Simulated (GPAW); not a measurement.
# Quasiparticle gap of Li2Se (Fm-3m) in GPAW

How does a plane-wave GW calculation on Li2Se (Fm-3m) run from the first input to the gap?

Program: GPAW 26.7.0. Level of theory: PBE and many-body steps on it, plane waves. Results are calculated unless marked as measured.

## Step 1: The structure

Symmetry: Fm-3m, No. 225, cubic system. The conventional cell has a = 6.005 Å, b = 6.005 Å, c = 6.005 Å, α = 90.00°, β = 90.00°, γ = 90.00°. Nearest to Li lie 4 Se at 2.60 Å. Se has 8 Li at 2.60 Å nearest. Farther neighbours and most contacts between anions are not listed.

The cell and positions come from the Crystallography Open Database and are kept as given unless a step says otherwise.

## Step 2: Ground state

This step: GPAW 26.7.0; DFT, PBE, plane waves, PAW.

The ground-state density comes first.

The input, run.py:

```python
import json
import numpy as np
from gpaw.mpi import world
from ase import Atoms
from gpaw import GPAW, PW, FermiDirac

atoms = Atoms(['Li', 'Li', 'Se'],
    cell=[[0.0000000000, 3.0025000000, 3.0025000000],
      [3.0025000000, 0.0000000000, 3.0025000000],
      [3.0025000000, 3.0025000000, 0.0000000000]],
    scaled_positions=[[0.2500000000, 0.2500000000, 0.2500000000],
      [0.7500000000, 0.7500000000, 0.7500000000],
      [0.0000000000, 0.0000000000, 0.0000000000]],
    pbc=(True, True, True))
calc = GPAW(mode=PW(600),
    xc='PBE',
    kpts={'size': (8, 8, 8), 'gamma': True},
    occupations=FermiDirac(0.001),
    nbands=-7,
    convergence={'density': 1e-6, 'bands': -3},
    maxiter=100,
    txt='gs.txt')
atoms.calc = calc
res = {'energy': atoms.get_potential_energy()}
kpts = calc.get_ibz_k_points()
res['kpts'] = kpts
res['eigenvalues'] = [calc.get_eigenvalues(kpt=k) for k in range(len(kpts))]
res['n_electrons'] = calc.get_number_of_electrons()
calc.write('gs.gpw')

if world.rank == 0:
    with open('result.json', 'w') as f:
        json.dump(res, f, default=lambda x: x.tolist())
```

Run with:

```
$ mpirun -n 4 gpaw python run.py
```

Numbers of over 12 decimals in the logs are rounded to 6 here.

What it wrote:

```text
__  _  _
 | _ |_)|_||  |
 |__||  | ||/\| - 26.7.0

Input parameters:
  mode=PW(ecut=600.0),
  convergence={'density': 1e-06, 'bands': -3},
  kpts=MonkhorstPack(size=(8, 8, 8), gamma=True),
  maxiter=100,
  nbands=-7,
  occupations=Occupations(name='fermi-dirac', width=0.001, fixmagmom=False),
  xc=XC(name='PBE')
  [... matrices ...]
Diagonalizing LCAO Hamiltonian
Converting LCAO to pw mode

                     Li

            Li

       Se

Atoms  # Å, Bohr magnetons
|   | symbol |        x |        y |        z |    initial magnetic moments |
| 0 |     Li | 1.501250 | 1.501250 | 1.501250 | ( 0.0000,  0.0000,  0.0000) |
| 1 |     Li | 4.503750 | 4.503750 | 4.503750 | ( 0.0000,  0.0000,  0.0000) |
| 2 |     Se | 0.000000 | 0.000000 | 0.000000 | ( 0.0000,  0.0000,  0.0000) |

Unit cell  # Å
| periodic |        x |        y |        z |  lengths |    angles |
|      yes | 0.000000 | 3.002500 | 3.002500 | 4.246176 | 60.000000 |
|      yes | 3.002500 | 0.000000 | 3.002500 | 4.246176 | 60.000000 |
|      yes | 3.002500 | 3.002500 | 0.000000 | 4.246176 | 60.000000 |

Number of symmetries: 48
Symmetry operations  # r_c * U_cc + t_c -> r_c
|    | kind |            matrix            |
|  0 |  σ   |  1, 0, 0,  1, 0,-1,  1,-1, 0 |
|  1 |  C2  |  1, 0, 0,  1,-1, 0,  1, 0,-1 |
|  2 |  E   |  1, 0, 0,  0, 1, 0,  0, 0, 1 |
|  3 |  σ   |  1, 0, 0,  0, 0, 1,  0, 1, 0 |
|  4 |  C4  |  1, 0,-1,  1, 0, 0,  1,-1, 0 |
|  5 |  S6  |  1, 0,-1,  1,-1, 0,  1, 0, 0 |
|  6 |  σ   |  1, 0,-1,  0, 1,-1,  0, 0,-1 |
|  7 |  C3  |  1, 0,-1,  0, 0,-1,  0, 1,-1 |
|  8 |  S6  |  1,-1, 0,  1, 0, 0,  1, 0,-1 |
|  9 |  C4  |  1,-1, 0,  1, 0,-1,  1, 0, 0 |
| 10 |  C3  |  1,-1, 0,  0,-1, 1,  0,-1, 0 |
| 11 |  σ   |  1,-1, 0,  0,-1, 0,  0,-1, 1 |
| 12 |  σ   |  0, 1, 0,  1, 0, 0,  0, 0, 1 |
| 13 |  C4  |  0, 1, 0,  0, 1,-1, -1, 1, 0 |
| 14 |  C3  |  0, 1, 0,  0, 0, 1,  1, 0, 0 |
| 15 |  S6  |  0, 1, 0, -1, 1, 0,  0, 1,-1 |
| 16 |  C2  |  0, 1,-1,  1, 0,-1,  0, 0,-1 |
| 17 |  σ   |  0, 1,-1,  0, 1, 0, -1, 1, 0 |
| 18 |  S4  |  0, 1,-1,  0, 0,-1,  1, 0,-1 |
| 19 |  C4  |  0, 1,-1, -1, 1, 0,  0, 1, 0 |
| 20 |  C3  |  0, 0, 1,  1, 0, 0,  0, 1, 0 |
| 21 |  σ   |  0, 0, 1,  0, 1, 0,  1, 0, 0 |
| 22 |  S6  |  0, 0, 1,  0,-1, 1, -1, 0, 1 |
| 23 |  C4  |  0, 0, 1, -1, 0, 1,  0,-1, 1 |
| 24 |  S4  |  0, 0,-1,  1, 0,-1,  0, 1,-1 |
| 25 |  C3  |  0, 0,-1,  0, 1,-1,  1, 0,-1 |
| 26 |  C2  |  0, 0,-1,  0,-1, 0, -1, 0, 0 |
| 27 |  S6  |  0, 0,-1, -1, 0, 0,  0,-1, 0 |
| 28 |  S4  |  0,-1, 1,  1,-1, 0,  0,-1, 0 |
| 29 |  C4  |  0,-1, 1,  0, 0, 1, -1, 0, 1 |
| 30 |  C2  |  0,-1, 1,  0,-1, 0,  1,-1, 0 |
| 31 |  σ   |  0,-1, 1, -1, 0, 1,  0, 0, 1 |
| 32 |  C3  |  0,-1, 0,  1,-1, 0,  0,-1, 1 |
| 33 |  S6  |  0,-1, 0,  0, 0,-1, -1, 0, 0 |
| 34 |  S4  |  0,-1, 0,  0,-1, 1,  1,-1, 0 |
| 35 |  C2  |  0,-1, 0, -1, 0, 0,  0, 0,-1 |
| 36 |  C2  | -1, 1, 0,  0, 1, 0,  0, 1,-1 |
| 37 |  S6  | -1, 1, 0,  0, 1,-1,  0, 1, 0 |
| 38 |  S4  | -1, 1, 0, -1, 0, 1, -1, 0, 0 |
| 39 |  C3  | -1, 1, 0, -1, 0, 0, -1, 0, 1 |
| 40 |  S6  | -1, 0, 1,  0, 0, 1,  0,-1, 1 |
| 41 |  C2  | -1, 0, 1,  0,-1, 1,  0, 0, 1 |
| 42 |  C3  | -1, 0, 1, -1, 1, 0, -1, 0, 0 |
| 43 |  S4  | -1, 0, 1, -1, 0, 0, -1, 1, 0 |
| 44 |  C2  | -1, 0, 0,  0, 0,-1,  0,-1, 0 |
| 45 |  i   | -1, 0, 0,  0,-1, 0,  0, 0,-1 |
| 46 |  σ   | -1, 0, 0, -1, 1, 0, -1, 0, 1 |
| 47 |  C2  | -1, 0, 0, -1, 0, 1, -1, 1, 0 |

BZ-sampling:
  Number of BZ points: 512
  Number of IBZ points: 29

  Monkhorst-Pack size: [8, 8, 8]
  Monkhorst-Pack shift: [0.0625, 0.0625, 0.0625]

K-points  # in reciprocal-cell coordinates
|     |                                coordinates |     weight |
|   0 | (  0.00000000,   0.00000000,   0.00000000) | 0.00195312 |
|   1 | (  0.12500000,   0.12500000,   0.00000000) | 0.01171875 |
|   2 | (  0.12500000,   0.12500000,   0.12500000) | 0.01562500 |
|   3 | (  0.25000000,   0.12500000,   0.12500000) | 0.02343750 |
|   4 | (  0.25000000,   0.25000000,   0.00000000) | 0.01171875 |
|   5 | (  0.25000000,   0.25000000,   0.12500000) | 0.04687500 |
|   6 | (  0.25000000,   0.25000000,   0.25000000) | 0.01562500 |
|   7 | (  0.37500000,   0.25000000,  -0.37500000) | 0.04687500 |
|   8 | (  0.37500000,   0.25000000,   0.12500000) | 0.04687500 |
|   9 | (  0.37500000,   0.25000000,   0.25000000) | 0.04687500 |
| ... |                                            |            |
|  28 | (  0.50000000,   0.50000000,   0.50000000) | 0.00781250 |

Plane wave coefficients: 1832
Cutoff: 600.0 eV

Spin-components: 1 (collinear spins)
Bands:           11
Projectors:      11
Spin-degeneracy: 2
Datatype:        complex128

  Storage: CPU
  Wave functions: 9_222_928 bytes (2_305_732 per core)
  Projectors: 16_768_960 bytes (4_192_240 per core)
  [... matrices ...]
Parallelization:
  kpt:    4
  domain: 1
  band:   1

Density:
  Valence electrons: 8.0
  Components: 1
  Grid points: [24 24 24]
  Charge: 0.0  # |e|

Potential:
  Grid points: [24 24 24]

species:
  Li:
    name:    Lithium
    Z:       3.0
    valence: 1
    core:    2
    charge:  0.0  # [|e|]
    compensation charges:
      type: gauss
      rc: 0.33  # [Å]
      lmax: 2
    cutoffs:
      filter: 1.91  # [Å]
      core: 2.55  # [Å]
    projectors
    | kind |    occ | energy [eV] | rcut [Å] |
    |   2s |  1.000 |      -2.874 |    1.058 |
    |   2p |  0.000 |      -1.090 |    1.058 |
    |    s |        |      24.337 |    1.058 |

    Using partial waves for Li as LCAO basis

  Se:
    name:    Selenium
    Z:       34.0
    valence: 6
    core:    28
    charge:  0.0  # [|e|]
    compensation charges:
      type: gauss
      rc: 0.27  # [Å]
      lmax: 2
    cutoffs:
      filter: 1.77  # [Å]
      core: 2.67  # [Å]
    projectors
    | kind |    occ | energy [eV] | rcut [Å] |
    |   4s |  2.000 |     -17.277 |    0.847 |
    |   4p |  4.000 |      -6.512 |    1.005 |
    |    s |        |       9.935 |    0.847 |
    |    p |        |      20.699 |    1.005 |
    |    d |        |       0.000 |    0.847 |

    Using partial waves for Se as LCAO basis

Reference energy: -66509.107771  # eV

eigensolver:
  PPCG
  Converge bands: -3
  niter=2

density mixing:
  MSR1-Mixer
  Pratt-step length: 0.05
  Maximum mixing coefficient: 0.75
  Old densities: 10
  SVD Regularization: 0.005
  Good broyden scale: 1.0
  Trust region scale: 1.0
  Backstep threshold: 4.0
  History deletion threshold: 6.0
  Fourier metric: weight=20.0, sigma=0.015

occupation numbers:
  Fermi-Dirac:
    width: 0.0010  # eV

poisson solver:
  ecut: 4800.0  # eV

xc functional:
  name: PBE with 2 nearest neighbor stencil

Initialization done in: 0.973 s

convergence criteria:
- Maximum integral of absolute [dens]ity change: 1e-06 electrons / valence electron
- Maximum [total energy] change in last 3 cyles: 0.0005 eV / valence electron
- Maximum integral of absolute [eigenst]ate change: 4e-08 eV^2 / valence electron
maximum number of iterations: 100

SCF iterations
|iter     |     time |      energy | eigst |  dens |
|iter:   1|  |  -11.130031 | +0.67 |       |
|iter:   2|  |  -11.121288 | -1.37 | -1.01 |
|iter:   3|  |  -11.081234 | -2.18 | -1.03 |
|iter:   4|  |  -11.084800 | -3.03 | -1.59 |
|iter:   5|  |  -11.085070c| -4.18 | -2.35 |
|iter:   6|  |  -11.085126c| -5.14 | -2.81 |
|iter:   7|  |  -11.085126c| -6.79 | -3.58 |
|iter:   8|  |  -11.085126c| -7.54c| -4.70 |
|iter:   9|  |  -11.085126c| -8.00c| -5.21 |
|iter:  10|  |  -11.085126c| -8.99c| -6.32c|

Converged in 10 steps
SCF loop duration: 2.235 s (0.223 s/step)
Energy contributions relative to reference atoms: (reference = -66509.107771)
  [... matrices ...]
Energy contributions:
  Kinetic:          14.749336
  Coulomb:         -14.428090
  Zero:             -0.030716
  External:          0.000000
  Xc:              -11.375656
  Entropy:          -0.000000
  Spinorbit:         0.000000
  ----------------------------
  Free energy:     -11.085126
  Extrapolated:    -11.085126

dipole moment: (-22.085476, -22.085476, -22.085476)  # |e|*Ang

Fermi level: 3.121
Eigenvalues  # (at kpt = [0.000, 0.000, 0.000])
| band index |      eig [eV] | occ [0-2] |
|          0 |        -9.696 |     2.000 |
|          1 |         1.696 |     2.000 |
|          2 |         1.696 |     2.000 |
|          3 |         1.696 |     2.000 |
|          4 |         5.077 |     0.000 |
|          5 |         7.321 |     0.000 |
|          6 |         7.321 |     0.000 |
|          7 |         7.321 |     0.000 |
|          8 |        12.648 |     0.000 |
|          9 |        12.648 |     0.000 |
|         10 |        12.648 |     0.000 |

Gap: 2.974 eV
Transition (v -> c):
  (s=0, k=0, n=3, [0.00, 0.00, 0.00]) -> (s=0, k=24, n=4, [0.50, 0.50, 0.00])
Direct/indirect transitions are different
Direct gap: 3.381 eV
Transition at: (s=0, k=0, n=3, [0.00, 0.00, 0.00])
# Writing to gs.gpw (mode='')
  [... matrices ...]
```

Elapsed: 4.7 s, on 4 MPI ranks of Arm Neoverse V2, shared host; peak memory 0.64 GiB.

This step gave:

| Item | Value |
| --- | --- |
| total energy | -11.09 eV |
| gap | 2.974 eV |
| k of the valence top | 0, 0, 0 |
| k of the conduction bottom | 0.5, 0.5, 0 |
| least direct gap | 3.381 eV |

The gap is indirect, with the least direct gap 0.41 eV higher.

## Step 3: Empty states on the mesh, 4×4×4 mesh, 181 bands

The sums over transitions need many empty states on a uniform mesh; this step solves for them.

The input, run.py:

```python
import json
import numpy as np
from gpaw.mpi import world
from gpaw import GPAW

calc = GPAW('gs.gpw').fixed_density(kpts={'size': (4, 4, 4), 'gamma': True},
    parallel={'domain': 1, 'band': 1},
    txt='nscf.txt')
calc.diagonalize_full_hamiltonian(nbands=181)
calc.write('full.gpw', mode='all')
res = {}
kpts = calc.get_ibz_k_points()
res['kpts'] = kpts
res['eigenvalues'] = [calc.get_eigenvalues(kpt=k) for k in range(len(kpts))]
res['n_electrons'] = calc.get_number_of_electrons()

if world.rank == 0:
    with open('result.json', 'w') as f:
        json.dump(res, f, default=lambda x: x.tolist())
```

Run with:

```
$ mpirun -n 4 gpaw python run.py
```

What it wrote:

```text
Diagonalizing LCAO Hamiltonian
Converting LCAO to pw mode
convergence criteria:
- Maximum integral of absolute [eigenst]ate change: 4e-08 eV^2 / valence electron
maximum number of iterations: 100

SCF iterations
|iter     |     time |      energy | eigst |  dens |
|iter:   1|  |             | +0.69 |       |
|iter:   2|  |             | -1.61 |       |
|iter:   3|  |             | -3.78 |       |
|iter:   4|  |             | -5.39 |       |
|iter:   5|  |             | -7.05 |       |
|iter:   6|  |             | -7.69c|       |
SCF steps: 6
  __  _  _
 | _ |_)|_||  |
 |__||  | ||/\| - 26.7.0

Input parameters:
  mode=PW(ecut=600.0),
  convergence={'density': 1e-06, 'bands': -3},
  gpts=array([24, 24, 24]),
  kpts=MonkhorstPack(size=(4, 4, 4), gamma=True),
  maxiter=100,
  nbands=11,
  occupations=Occupations(name='fermi-dirac', width=0.001, fixmagmom=False),
  parallel={'domain': 1, 'band': 1},
  xc=XC(name='PBE')
Matrix size: 1812x1812
# Writing to full.gpw (mode='all')
  [... matrices ...]

timing:  # [seconds]
  Total: 10.072  # ━━━━━━━━━━━━━━━━━━━━━━━━━━━━━━━━━━━━━━━━━━━━━━━━━━━━━━━━━━
```

Wall time 13 s (4 MPI ranks); peak memory 1.6 GiB.

This step gave:

- gap: 2.974 eV
- k of the valence top: 0, 0, 0
- k of the conduction bottom: 0.5, 0.5, 0
- least direct gap: 3.381 eV
- k points computed: 8
- lowest point of the top converged band, above the valence top: 118.2975 eV

On this mesh the gap is 2.974 eV.

## Step 4: Screening and self-energy, 4×4×4 mesh, 171 bands, screening to 125 eV

Now the one-shot GW correction: screening in the RPA, then the self-energy of the levels asked for.

This step: G0W0 on PBE, plane waves, PAW.

The input, run.py:

```python
import json
import numpy as np
from gpaw.mpi import world
from gpaw.response.g0w0 import G0W0

gw = G0W0('full.gpw',
    filename='gw',
    kpts=[0, 5],
    bands=(2, 6),
    ecut=125,
    nbands=171,
    integrate_gamma='WS',
    ppa=True)
gw.calculate()
res = {mode: {k: v for k, v in r.items() if k != 'sigma_eskwn'}
       for mode, r in gw.all_results.items()}

if world.rank == 0:
    with open('result.json', 'w') as f:
        json.dump(res, f, default=lambda x: x.tolist())
```

Run with:

```
$ mpirun -n 4 gpaw python run.py
```

What it wrote:

```text
Using integrator: PointIntegrator
FrequencyGridDescriptor(from 0.000+0.000j to 0.000+27.211j eV, 2 points)
Nonperiodic BCs:  [False False False]
Using integrator: PointIntegrator
FrequencyGridDescriptor(from 0.000+0.000j to 0.000+27.211j eV, 2 points)
Nonperiodic BCs:  [False False False]
  ___  _ _ _
 |   || | | |
 | | || | | |
 |__ ||_____|
 |___|

BZ k-points: Symmetries present (total): 48

  [... matrices ...]
64 k-points: 4 x 4 x 4 Monkhorst-Pack grid + [1/8,1/8,1/8]
8 k-points in the irreducible part of the Brillouin zone
       k-points in crystal coordinates                weights
   0:     0.00000000    0.00000000    0.00000000          1/64
   1:     0.25000000    0.25000000    0.00000000          6/64
   2:     0.25000000    0.25000000    0.25000000          8/64
   3:     0.50000000    0.25000000   -0.25000000          6/64
   4:     0.50000000    0.25000000    0.25000000         12/64
   5:     0.50000000    0.50000000    0.00000000          3/64
   6:     0.50000000    0.50000000    0.25000000         24/64
   7:     0.50000000    0.50000000    0.50000000          4/64

Distributing spins, k-points and bands (1 x 2 x 4) over 4 processes
Number of blocks: 1

Quasi particle states:
k-points (IBZ indices): [0, 5]
Band range: (2, 6)
  [... matrices ...]
Computational parameters:
Plane wave cut-off: 125 eV
Number of bands: 171
Coulomb cutoff: None
Broadening: 0.1 eV

fxc modes: GW
Kernel: RPA
Using Godby-Needs plasmon-pole approximation:
  Fitting energy: i*E0, E0 = 1.000 Hartree
Summing all q:

Calculating screened Coulomb potential
No Coulomb truncation
FrequencyGridDescriptor(from 0.000+0.000j to 0.000+27.211j eV, 2 points)
Removing empty qpoint cache files...

Calculating chi0 body with:
    Ground state adapter containing:
    Number of spins: 1
    Number of kpoints: 64
    Number of irreducible kpoints: 8
    Number of completely occupied states: 4
    Number of partially occupied states: 4
    Occupied states memory: 0.84375 M / cpu

    Linear response parametrization:
    q_c: [0.0, 0.0, 0.0]
    Number of frequency points: 2
    Planewave cutoff: 125.0
    Number of bands: 171
    Number of planewaves: 169
    Broadening (eta): 1e-06
    comm.size: 4
    kncomm.size: 4
    blockcomm.size: 1

    Memory estimate of potentially large arrays:
        chi0_wGG: 0.871613 M / cpu
Integrating chi0 body.

Symmetries of q_c:
    Direct symmetries (Uq -> q): 48
    Indirect symmetries (TUq -> q): 0
In total 48 allowed symmetries.

  [... matrices ...]
8 groups of equivalent kpoints. 87.5% reduction.

Integral kind: response function
Integrating chi0 head and wings.

Symmetries of q_c:
    Direct symmetries (Uq -> q): 48
    Indirect symmetries (TUq -> q): 0
In total 48 allowed symmetries.

  [... matrices ...]
8 groups of equivalent kpoints. 87.5% reduction.

Integral kind: response function wings

Calculating chi0 body with:
    Ground state adapter containing:
    Number of spins: 1
    Number of kpoints: 64
    Number of irreducible kpoints: 8
    Number of completely occupied states: 4
    Number of partially occupied states: 4
    Occupied states memory: 0.84375 M / cpu

    Linear response parametrization:
[... the further q-points ...]

Results:
f:      Occupation numbers
eps:     KS-eigenvalues [eV]
vxc:     KS vxc [eV]
exx:     Exact exchange [eV]
sigma:   Self-energies [eV]
dsigma:  Self-energy derivatives
Z:       Renormalization factors
qp:      QP-energies [eV]

k-point 0 (0): (0.000, 0.000, 0.000)                GW
band       f     eps     vxc     exx   sigma  dsigma       Z      qp
                                                                   GW
   2   1.000   1.696 -14.411 -17.208   1.391  -0.261   0.793   0.582
   3   1.000   1.696 -14.411 -17.208   1.391  -0.261   0.793   0.582
   4   0.000   5.077  -9.743  -5.864  -3.340  -0.219   0.821   5.519
   5   0.000   7.321  -8.438  -4.103  -3.556  -0.222   0.818   7.957

k-point 1 (5): (0.500, 0.500, 0.000)                GW
band       f     eps     vxc     exx   sigma  dsigma       Z      qp
                                                                   GW
   2   1.000   0.257 -12.630 -15.961   1.717  -0.274   0.785  -1.009
   3   1.000   0.257 -12.630 -15.961   1.717  -0.274   0.785  -1.009
   4   0.000   4.670  -7.367  -3.856  -3.155  -0.210   0.826   4.965
   5   0.000   7.876  -9.370  -5.079  -3.651  -0.228   0.815   8.398
```

Run time: 35 s. Hardware: 4 MPI ranks; peak memory 1.1 GiB; 2.3 min of CPU time.

This step gave:

- G0W0 gap on the points computed: 4.383 eV
- least direct G0W0 gap on the computed points: 4.938 eV
- Z at the valence top: 0.7930
- Z at the conduction bottom: 0.8263
- starting gap on the mesh: 2.974 eV
- k of the valence top: 0, 0, 0
- k of the conduction bottom: 0.5, 0.5, 0

The gap on the mesh goes from 2.97 eV to 4.38 eV, a correction of +1.41 eV.

Limits: finite bands, cutoff and mesh; no spin-orbit coupling; coarse k mesh. v1 is the top filled band, c1 the lowest empty one. The levels before and after the correction (eV, zero at the valence-band top of each column):

|  | conduction bottom | valence top |
| --- | --- | --- |
| Kohn-Sham | 2.97 | 0.00 |
| G0W0 | 4.38 | 0.00 |

|  | level | energy (eV) |
| --- | --- | --- |
| Kohn-Sham | Γ v2-v1 | 0.000 |
| Kohn-Sham | Γ c1 | 3.381 |
| Kohn-Sham | Γ c2 | 5.624 |
| Kohn-Sham | (0.5 0.5 0) v2-v1 | -1.439 |
| Kohn-Sham | (0.5 0.5 0) c1 | 2.974 |
| Kohn-Sham | (0.5 0.5 0) c2 | 6.180 |
| G0W0 | Γ v2-v1 | 0.000 |
| G0W0 | Γ c1 | 4.938 |
| G0W0 | Γ c2 | 7.375 |
| G0W0 | (0.5 0.5 0) v2-v1 | -1.590 |
| G0W0 | (0.5 0.5 0) c1 | 4.383 |
| G0W0 | (0.5 0.5 0) c2 | 7.816 |

## Step 5: Where the time went

Times are wall times on 4 MPI ranks of Arm Neoverse V2, shared host, good to a factor of about two.

| step | time | share | memory (GiB) |
| --- | --- | --- | --- |
| ground state | 4.7 s | 9 % | 0.64 |
| empty states on the mesh | 13 s | 25 % | 1.6 |
| screening and self-energy | 35 s | 66 % | 1.1 |

## Step 6: Results

| Quantity | Value |
| --- | --- |
| PBE gap | 2.97 eV, indirect |
| G0W0 gap on the mesh | 4.38 eV |
| GW settings | 4×4×4 mesh, 171 bands, screening to 125 eV, Godby-Needs plasmon pole |
| known limits | not at the basis limit; no spin-orbit coupling; coarse k mesh |

In words: G0W0 moves the gap on the mesh from 2.97 eV to 4.38 eV (+1.41 eV), with Z of 0.79 and 0.83 at the edges. Only 2 of the mesh's irreducible points were corrected, so a valley elsewhere could overtake. The dearest step here is «screening and self-energy». Bands and cutoff are finite, so the gap is not at the basis limit. The miss can reach some tenths of an eV and take either sign; the mesh is an error of its own. These stock PAW sets were not made for GW; the filled d or f shell of Se lies in the frozen core, which bears on start and correction. In the G0W0 run levels were corrected at 2 k points alone, so a gap called «on the mesh» is the least over those, and an edge elsewhere would be missed. The 4×4×4 mesh is coarse for this cell, which bears on the long-range parts of exchange and screening. The many-body steps are scalar-relativistic: spin-orbit coupling is not in them.

[Paths, hosts, dates, memory and timing lines, banners, echoed tables and standing remarks are left out of the program output.]

[Logs are printed without paths, hosts, clocks, repeated set-up lines and the standing remarks that a program may print on its own settings, such as how far it seeks lower states.]

[Runs of the session that timed out or met a known fault of the program may be left out.]

[Hosts, paths, dates, database ids (printed as entryN), source tags and the programs' standing remarks are cut or masked in the printed files.]
